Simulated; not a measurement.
# Monolayer SnO2: surface electronic structure, part 2 of 2

How far below the vacuum do the levels of monolayer SnO2 lie, and where along the normal do they sit?

DFT, PBEsol, plane-wave PAW, default files, scalar-relativistic (the session's first sound run).

So far, ionisation potential, upper face (eV): step 3 (relaxing the atoms) 8.24.

## (4) Bands by layer (continued)

Shapes are the site's partial DOS without matrix elements, which overweights lines from ligand s bands. Emission peaks, by row:

| line | energy (eV) | height (%) |
| --- | --- | --- |
| O K | -6.095 | 14.69 |
| O K | -3.345 | 42.57 |
| O K | -0.3449 | 100 |
| O K, E along x | -6.145 | 20.52 |
| O K, E along x | -3.195 | 50.2 |
| O K, E along x | -0.5949 | 75.56 |
| O K, E along y | -6.145 | 20.52 |
| O K, E along y | -3.195 | 50.2 |
| O K, E along y | -0.5949 | 75.56 |
| O K, E along z | -3.595 | 29.17 |
| O K, E along z | -0.1949 | 175.9 |

The spectra weight each projected shell by its atomic cross section (Dirac–Hartree–Slater) and angular factor, for unpolarised light with the analyser at 45° from the beam. Broadening, on top of any smearing of the DOS itself: a Gaussian of 0.6 eV and a Lorentzian of 0.2 eV plus 0.03 times the binding energy (full widths), Fermi edge at 300 K. Each atom is damped by exp[−depth/(λ cos θ)], θ = 0° from the normal, λ from the universal curve. Curves are cut 10 eV under the photon energy, above any shell that the free atom's threshold puts out of reach, or at the lower edge of the window: 11.2 eV at 21.2 eV, 22.2 eV at 100 eV, 22.2 eV at 1486.7 eV and 22.2 eV at 8047.8 eV. Dipole terms alone, which is rough above 3 keV; no background, satellites or final-state effects.

How the area divides among the shells (%):

| shell | 21.2 eV | 100 eV | 1486.7 eV | 8047.8 eV |
| --- | --- | --- | --- | --- |
| O 2s | 0.0 | 15.3 | 7.3 | 9.8 |
| O 2p | 98.3 | 51.1 | 1.7 | 0.5 |
| Sn 5s | 0.0 | 0.5 | 1.3 | 8.5 |
| Sn 5p | 1.7 | 0.3 | 1.2 | 4.6 |
| Sn 4d | 0.0 | 32.8 | 88.6 | 76.6 |

Cross sections used, in Mb an electron:

| shell | 21.2 eV | 100 eV | 1486.7 eV | 8047.8 eV |
| --- | --- | --- | --- | --- |
| O 2s | - | 0.26 | 9.4e-4 | 7.3e-6 |
| O 2p | 2.7 | 0.29 | 6.3e-5 | 9.4e-8 |
| Sn 5s | 0.0091 | 0.032 | 6.1e-4 | 2.4e-5 |
| Sn 5p | 0.64 | 0.012 | 3.7e-4 | 7.9e-6 |
| Sn 4d | - | 0.20 | 0.0037 | 1.7e-5 |

Regions along c: top from 10.0 to 13.5 Å, middle from 7.9 to 9.1 Å.

States with weight above 0.08 nearest the zero at K of the zone, within the window kept, -6.5 to 5.7 eV (levels that the program groups as degenerate share a row):

| E (eV) | weight, total | weight, top | weight, middle |
| --- | --- | --- | --- |
| -1.23 | 1.00 | 0.03 | 0.13 |
| -1.23 | 1.00 | 0.03 | 0.13 |
| -0.68 | 1.00 | 0.07 | 0.17 |
| -0.68 | 1.00 | 0.07 | 0.17 |
| -0.68 | 1.00 | 0.07 | 0.17 |
| -0.13 | 1.00 | 0.02 | 0.22 |
| -0.13 | 1.00 | 0.16 | 0.22 |
| -0.09 | 1.00 | 0.10 | 0.25 |
| -0.09 | 1.00 | 0.10 | 0.25 |
| -0.09 | 1.00 | 0.10 | 0.25 |

States with weight above 0.08 nearest the zero at Γ of the zone, within the window kept, -6.5 to 5.7 eV (levels that the program groups as degenerate share a row):

| E (eV) | weight, total | weight, top | weight, middle |
| --- | --- | --- | --- |
| -1.28 | 2.00 | 0.05 | 0.30 |
| -1.10 | 1.00 | 0.10 | 0.23 |
| -1.10 | 2.00 | 0.19 | 0.47 |
| -0.85 | 2.00 | 0.05 | 0.35 |
| -0.63 | 1.00 | 0.12 | 0.28 |
| -0.41 | 1.00 | 0.03 | 0.12 |
| -0.41 | 2.00 | 0.06 | 0.23 |
| -0.15 | 1.00 | 0.11 | 0.28 |
| -0.15 | 2.00 | 0.21 | 0.55 |
| 2.46 | 1.00 | 0.10 | 0.29 |

States with weight above 0.08 nearest the zero at M of the zone, within the window kept, -6.5 to 5.7 eV (levels that the program groups as degenerate share a row):

| E (eV) | weight, total | weight, top | weight, middle |
| --- | --- | --- | --- |
| -1.26 | 1.00 | 0.09 | 0.21 |
| -1.26 | 1.00 | 0.09 | 0.21 |
| -0.50 | 1.00 | 0.03 | 0.13 |
| -0.50 | 1.00 | 0.03 | 0.13 |
| -0.42 | 1.00 | 0.08 | 0.20 |
| -0.42 | 1.00 | 0.08 | 0.20 |
| -0.16 | 1.00 | 0.11 | 0.25 |
| -0.16 | 1.00 | 0.11 | 0.25 |
| 0.00 | 1.00 | 0.10 | 0.23 |
| 0.00 | 1.00 | 0.10 | 0.23 |

The largest force component on a free atom is 0.007 eV/Å, so the atoms are at rest for these settings too.

## (5) With spin–orbit coupling

This step: DFT, PBEsol, plane-wave PAW, default files, with spin-orbit coupling.

Spin–orbit coupling splits and shifts levels of heavy atoms, so the bands are solved again with spinors.

Contents of input.yaml:

```yaml
crystal:
  lattice:
    - [6.5029382721, 0.0, 0.0]
    - [-3.2514691361, 5.6317097429, 0.0]
    - [0.0, 0.0, 17.031340792]
  atoms:
    - { symbol: O, position: [0.3333333333, 0.6666666667, 0.5569402092] }
    - { symbol: O, position: [0.3333442689, 0.1666721344, 0.5569349461] }
    - { symbol: O, position: [0.8333278656, 0.1666721344, 0.5569349461] }
    - { symbol: O, position: [0.8333278656, 0.6666557311, 0.5569349461] }
    - { symbol: Sn, position: [0.6666683439, 0.8333341719, 0.4995504448] }
    - { symbol: Sn, position: [0.1666658281, 0.8333341719, 0.4995504448] }
    - { symbol: Sn, position: [0.1666658281, 0.3333316561, 0.4995504448] }
    - { symbol: Sn, position: [0.6666666667, 0.3333333333, 0.4995266257] }
    - { symbol: O, position: [0.0, 0.0, 0.4421548889] }
    - { symbol: O, position: [0.4999939602, 0.9999879203, 0.4421508352] }
    - { symbol: O, position: [0.4999939602, 0.5000060398, 0.4421508352] }
    - { symbol: O, position: [1.20797e-05, 0.5000060398, 0.4421508352] }
kpoints:
  mp_grid: { grid: [6, 6, 1] }
  band_path:
    path:
      - [0.3333333333333, 0.3333333333333, 0.0]
      - [0.0, 0.0, 0.0]
      - [0.5, 0.0, 0.0]
      - [0.3333333333333, 0.3333333333333, 0.0]
    npoints: 20
scf:
  occupations: { method: fermi_dirac, width: 0.02 }
  n_extra_bands: 24
hamiltonian:
  xc: pbesol
  pseudopotentials: { kind: paw_fr }
output:
  forces: true
  write_potential: true
  volumetric_format: []
  fatbands: true
magnetization:
  noncollinear: true
  spin_orbit: true
```

Command:

```bash
$ dft run input.yaml --threads 2 --pin off --max-ram 6144MiB --backend cpu --events-out ev --progress --plain --runs-dir out
```

Wall time 33 min (2 threads of Arm Neoverse V1, shared host); peak memory 5 GiB.

Numbers from this step:

| Item | Value |
| --- | --- |
| free energy | -28292.1633 eV |
| Fermi energy | -3.010 eV |
| gap on the k-mesh | 2.463 eV |
| gap on the path | 2.463 eV |
| least direct gap on the path | 2.614 eV |
| valence top on path | 1.00e-4 eV |
| upper vacuum level less the lowest empty level (Kohn–Sham affinity) | 5.748 eV |

Electronic bands along the path, in eV, zero at the valence-band maximum; v1 is the highest filled band, c1 the lowest empty one:

| point | v4 | v3 | v2 | v1 | c1 | c2 |
| --- | --- | --- | --- | --- | --- | --- |
| K | -0.09 | -0.09 | -0.09 | -0.09 | 4.86 | 4.86 |
| halfway | -0.09 | -0.09 | -0.05 | -0.05 | 3.38 | 3.38 |
| Γ | -0.15 | -0.15 | -0.15 | -0.15 | 2.46 | 2.46 |
| halfway | -0.07 | -0.07 | -0.07 | -0.07 | 3.19 | 3.19 |
| M | 0.00 | 0.00 | 0.00 | 0.00 | 4.45 | 4.45 |
| halfway | -0.04 | -0.04 | -0.03 | -0.03 | 4.57 | 4.57 |
| K | -0.09 | -0.09 | -0.09 | -0.09 | 4.86 | 4.86 |

The two runs compared:

| quantity | this run | base run | difference |
| --- | --- | --- | --- |
| ionisation potential, upper face (eV) | 8.2111 | 8.211 | 1.0e-4 |
| upper vacuum level less the lowest empty level (Kohn–Sham affinity) (eV) | 5.7482 | 5.7523 | -0.00410 |
| gap on the k-mesh (eV) | 2.4630 | 2.4587 | 0.00426 |

On this path the gap is indirect, 2.46 eV, with the valence top at M and the conduction bottom at Γ. The least direct gap is 2.61 eV.

## (6) With r²SCAN

This step: DFT, r2SCAN, plane-wave PAW, default files, scalar-relativistic.

The run is repeated with r²SCAN on the same cell, to see how much the levels hang on the functional.

Changes to input.yaml since step 5:

```diff
@@ -20,15 +20,8 @@
   mp_grid: { grid: [6, 6, 1] }
-  band_path:
-    path:
-      - [0.3333333333333, 0.3333333333333, 0.0]
-      - [0.0, 0.0, 0.0]
-      - [0.5, 0.0, 0.0]
-      - [0.3333333333333, 0.3333333333333, 0.0]
-    npoints: 20
 scf:
   occupations: { method: fermi_dirac, width: 0.02 }
-  n_extra_bands: 24
+  n_extra_bands: 12
 hamiltonian:
-  xc: pbesol
-  pseudopotentials: { kind: paw_fr }
+  xc: r2scan
+  pseudopotentials: { kind: paw }
 output:
@@ -37,5 +30,18 @@
   volumetric_format: []
-  fatbands: true
-magnetization:
-  noncollinear: true
-  spin_orbit: true
+  eigenstates:
+    kpoints:
+      - [0.33333333, 0.33333333, 0.0]
+      - [0.3125, 0.3125, 0.0]
+      - [0.29166667, 0.29166667, 0.0]
+      - [0.27083333, 0.27083333, 0.0]
+      - [0.25, 0.25, 0.0]
+      - [0.22916667, 0.22916667, 0.0]
+      # [... 30 more points ...]
+      - [0.375, 0.25, 0.0]
+      - [0.35416667, 0.29166667, 0.0]
+    e_range: [-8.0, 6.0]
+    unfold:
+      supercell_matrix: [[1, 0, 0], [0, 1, 0], [0, 0, 1]]
+      layers:
+        axis: 3
+        edges: [0.207289, 0.412793, 0.464316, 0.534775, 0.586297, 0.791801]
```

Elapsed: 4 min, on 2 threads; peak memory 2.3 GiB.

Numbers from this step:

- free energy: -28701.8243 eV
- Fermi energy: -3.075 eV
- gap on the k-mesh: 3.030 eV
- ionisation potential, upper face: 8.576 eV
- upper vacuum level less the lowest empty level (Kohn–Sham affinity): 5.546 eV
- ionisation potential, lower face: 8.576 eV

A(k,E), total over k along the path and E. Zero: valence-band maximum.

Values in eV⁻¹, 12 rows by 16 columns, each cell a mean:
```
1.6 1.7 1.8 2.2 2.5 2.8 3.0 3.0 2.7 2.4 2.1 1.5 1.1 1.1 1.2 1.5
1.1 1.0 0.6 0.2 0.2 0.2 0.2 0.2 0.2 0.2 0.4 1.2 1.6 1.6 1.5 1.2
0.1 0.1 0.5 0.8 0.7 0.3 0.2 0.2 0.4 0.8 0.8 0.3 0.1 0.1 0.1 0.1
0.1 0.1 0.1 0.1 0.3 0.7 0.8 0.8 0.6 0.2 0.1 0.1 0.1 0.1 0.1 0.1
0.2 0.2 0.2 0.2 0.2 0.2 0.2 0.2 0.2 0.2 0.2 0.2 0.2 0.2 0.2 0.2
0.7 0.7 0.7 0.7 0.7 0.7 0.6 0.6 0.7 0.7 0.7 0.8 0.8 0.8 0.8 0.7
6.2 6.3 6.4 6.5 6.7 6.9 7.1 7.0 6.7 6.5 6.4 6.3 6.3 6.3 6.3 6.2
3.1 3.1 3.4 4.2 4.9 4.9 4.7 4.8 5.0 4.8 4.2 3.7 3.3 3.1 3.1 3.1
3.8 4.0 3.7 2.7 1.9 1.7 1.7 1.7 1.7 2.0 2.6 3.3 3.9 4.1 3.9 3.7
4.1 3.8 3.8 4.2 4.1 3.7 3.3 3.4 3.9 4.4 4.3 3.9 3.6 3.6 3.9 4.1
1.9 1.5 1.1 0.8 1.0 1.4 1.6 1.5 1.2 0.8 0.9 1.6 2.0 2.0 1.9 2.0
1.3 1.7 2.0 2.0 2.0 1.8 1.7 1.7 1.9 2.1 2.2 1.9 1.6 1.5 1.3 1.2
```
Columns: k along the path (Å⁻¹) from 0 to 1.52; rows upwards: E (eV) from -6.16 to 6.50.

Peaks of A(k,E) at the labelled points: for each region the eleven nearest the zero at most, each over 6 % of that point's highest, and the highest may be left out; weight and spread sum the levels within three half widths or 0.3 eV, so near peaks share levels. Peaks of the spectral function, the first 40 of 81 rows:

| point | weight on | E (eV) | A (1/eV) | weight near the peak | rms spread of levels (eV) |
| --- | --- | --- | --- | --- | --- |
| K | total | -5.06 | 6.537 | 3 | 0 |
| K | total | -3.36 | 8.219 | 5 | 0.104 |
| K | total | -2.48 | 8.931 | 4 | 0.008 |
| K | total | -1.18 | 7.23 | 3 | 0 |
| K | total | -0.66 | 7.684 | 3 | 0 |
| K | total | -0.1 | 11.13 | 5 | 0.012 |
| K | total | 5.54 | 6.406 | 3 | 0 |
| K | top | -5.06 | 0.226 | 0.103 | 0 |
| K | top | -3.36 | 0.332 | 0.209 | 0.106 |
| K | top | -2.48 | 0.518 | 0.235 | 0.007 |
| K | top | -1.18 | 0.263 | 0.095 | 0 |
| K | top | -0.66 | 0.512 | 0.198 | 0 |
| K | top | -0.1 | 1.073 | 0.493 | 0.012 |
| K | top | 5.54 | 0.262 | 0.123 | 0 |
| K | middle | -5.06 | 2.057 | 0.948 | 0 |
| K | middle | -3.36 | 2.057 | 1.291 | 0.106 |
| K | middle | -2.48 | 2.184 | 0.982 | 0.006 |
| K | middle | -1.18 | 1.003 | 0.389 | 0 |
| K | middle | -0.66 | 1.373 | 0.524 | 0 |
| K | middle | -0.1 | 2.606 | 1.187 | 0.012 |
| K | middle | 5.54 | 1.819 | 0.852 | 0 |
| Γ | total | -4.12 | 6.653 | 3 | 0 |
| Γ | total | -3.02 | 6.992 | 4 | 0.143 |
| Γ | total | -1.1 | 10.27 | 7 | 0.158 |
| Γ | total | -0.84 | 7.965 | 8 | 0.211 |
| Γ | total | -0.36 | 9.941 | 7 | 0.157 |
| Γ | total | -0.2 | 9.405 | 7 | 0.157 |
| Γ | total | 3.02 | 2.193 | 1 | 0 |
| Γ | total | 6.06 | 6.715 | 4 | 0.153 |
| Γ | total | 6.38 | 3.187 | 4 | 0.153 |
| Γ | top | -4.12 | 0.334 | 0.151 | 0 |
| Γ | top | -3.34 | 0.243 | 0.159 | 0.163 |
| Γ | top | -3.04 | 0.187 | 0.159 | 0.163 |
| Γ | top | -1.1 | 0.734 | 0.383 | 0.106 |
| Γ | top | -0.6 | 0.474 | 0.578 | 0.233 |
| Γ | top | -0.16 | 0.788 | 0.529 | 0.188 |
| Γ | top | 3.02 | 0.208 | 0.096 | 0 |
| Γ | top | 6.06 | 0.261 | 0.215 | 0.177 |
| Γ | top | 6.4 | 0.269 | 0.215 | 0.177 |
| Γ | middle | -4.12 | 1.604 | 0.719 | 0 |

From the valence-band maximum. The planar mean, electrostatic potential by z:

| z (Å) | planar mean, electrostatic potential (eV) |
| --- | --- |
| 0.0 | 8.58 |
| 0.5 | 8.58 |
| 1.0 | 8.58 |
| 1.5 | 8.58 |
| 2.0 | 8.58 |
| 2.5 | 8.58 |
| 3.0 | 8.58 |
| 3.5 | 8.58 |
| 4.0 | 8.58 |
| 4.5 | 8.57 |
| 5.0 | 8.57 |
| 5.5 | 8.56 |
| 6.0 | 8.48 |
| 6.5 | 7.96 |
| 7.0 | 4.05 |
| 7.5 | -4.67 |
| 8.0 | -5.88 |
| 8.5 | -0.627 |
| 9.0 | -5.75 |
| 9.5 | -4.87 |
| 10.0 | 3.76 |
| 10.5 | 7.94 |
| 11.0 | 8.47 |
| 11.5 | 8.56 |
| 12.0 | 8.57 |
| 12.5 | 8.57 |
| 13.0 | 8.58 |
| 13.5 | 8.58 |
| 14.0 | 8.58 |
| 14.5 | 8.58 |
| 15.0 | 8.58 |
| 15.5 | 8.58 |
| 16.0 | 8.58 |
| 16.5 | 8.58 |

The two runs compared:

| quantity | this run | base run | difference |
| --- | --- | --- | --- |
| ionisation potential, upper face (eV) | 8.5764 | 8.211 | 0.365 |
| upper vacuum level less the lowest empty level (Kohn–Sham affinity) (eV) | 5.546 | 5.7523 | -0.206 |
| gap on the k-mesh (eV) | 3.0304 | 2.4587 | 0.572 |

One result that differs is the gap on the k-mesh, 3.03 eV against 2.46 eV.

## (7) Results

```json
{"ionisation potential": "8.21 eV", "electron affinity (Kohn–Sham)": "5.75 eV"}
```

In words: The valence top of monolayer SnO2 lies 8.21 eV below the vacuum and the lowest empty level 5.75 eV without spin–orbit coupling (8.21 and 5.75 eV with it). The gap on the path is indirect, from M to Γ; with spin–orbit coupling it is indirect, from M to Γ, 2.46 eV. The scalar-relativistic gap is 0.94 eV wider than in the crystal as given, the usual direction, since the bands that disperse along the stacking narrow in few sheets; relaxation of the sheet may add to it. At 21.2 eV the valence spectrum has its highest listed peaks within 10.8 eV at 0.3 eV (O 2p) and 3.3 eV (O 2p). At 1486.7 eV the valence spectrum has its highest listed peaks within 13 eV at 0.3 eV (O 2p), 3.7 eV (mixed, Sn 5p leading) and 6.1 eV (Sn 5s), and the deeper Sn 4d line at 19.5 eV is higher still (without the spin–orbit splitting that a measurement shows). The shell named is the one with most of the intensity, cross sections included, not always the one with most states there. With spin-orbit coupling on, the ionisation potential stays within 0.02 eV. With r²SCAN, the ionisation potential moves from 8.21 to 8.58 eV. The structure comes from a computed Materials Project entry, not from a measurement. The in-plane lattice is the parent's, not this functional's own, and band edges are sensitive to such strain. Semilocal functionals put filled localised shells such as Sn 4d too near the top of the filled states. The affinity uses the Kohn–Sham gap, which is too small, so the true affinity is lower and the true ionisation potential usually higher.

[Logs are printed without paths, hosts, clocks, repeated set-up lines and the standing remarks that a program may print on its own settings, such as how far it seeks lower states.]

[Hosts, paths, dates, database ids (printed as entryN), source tags and the programs' standing remarks are cut or masked in the printed files.]

[Maps of the electrostatic potential energy from the program leave out the sawtooth potential of an applied field or a dipole correction, so their vacuum need not be flat; work functions include it.]
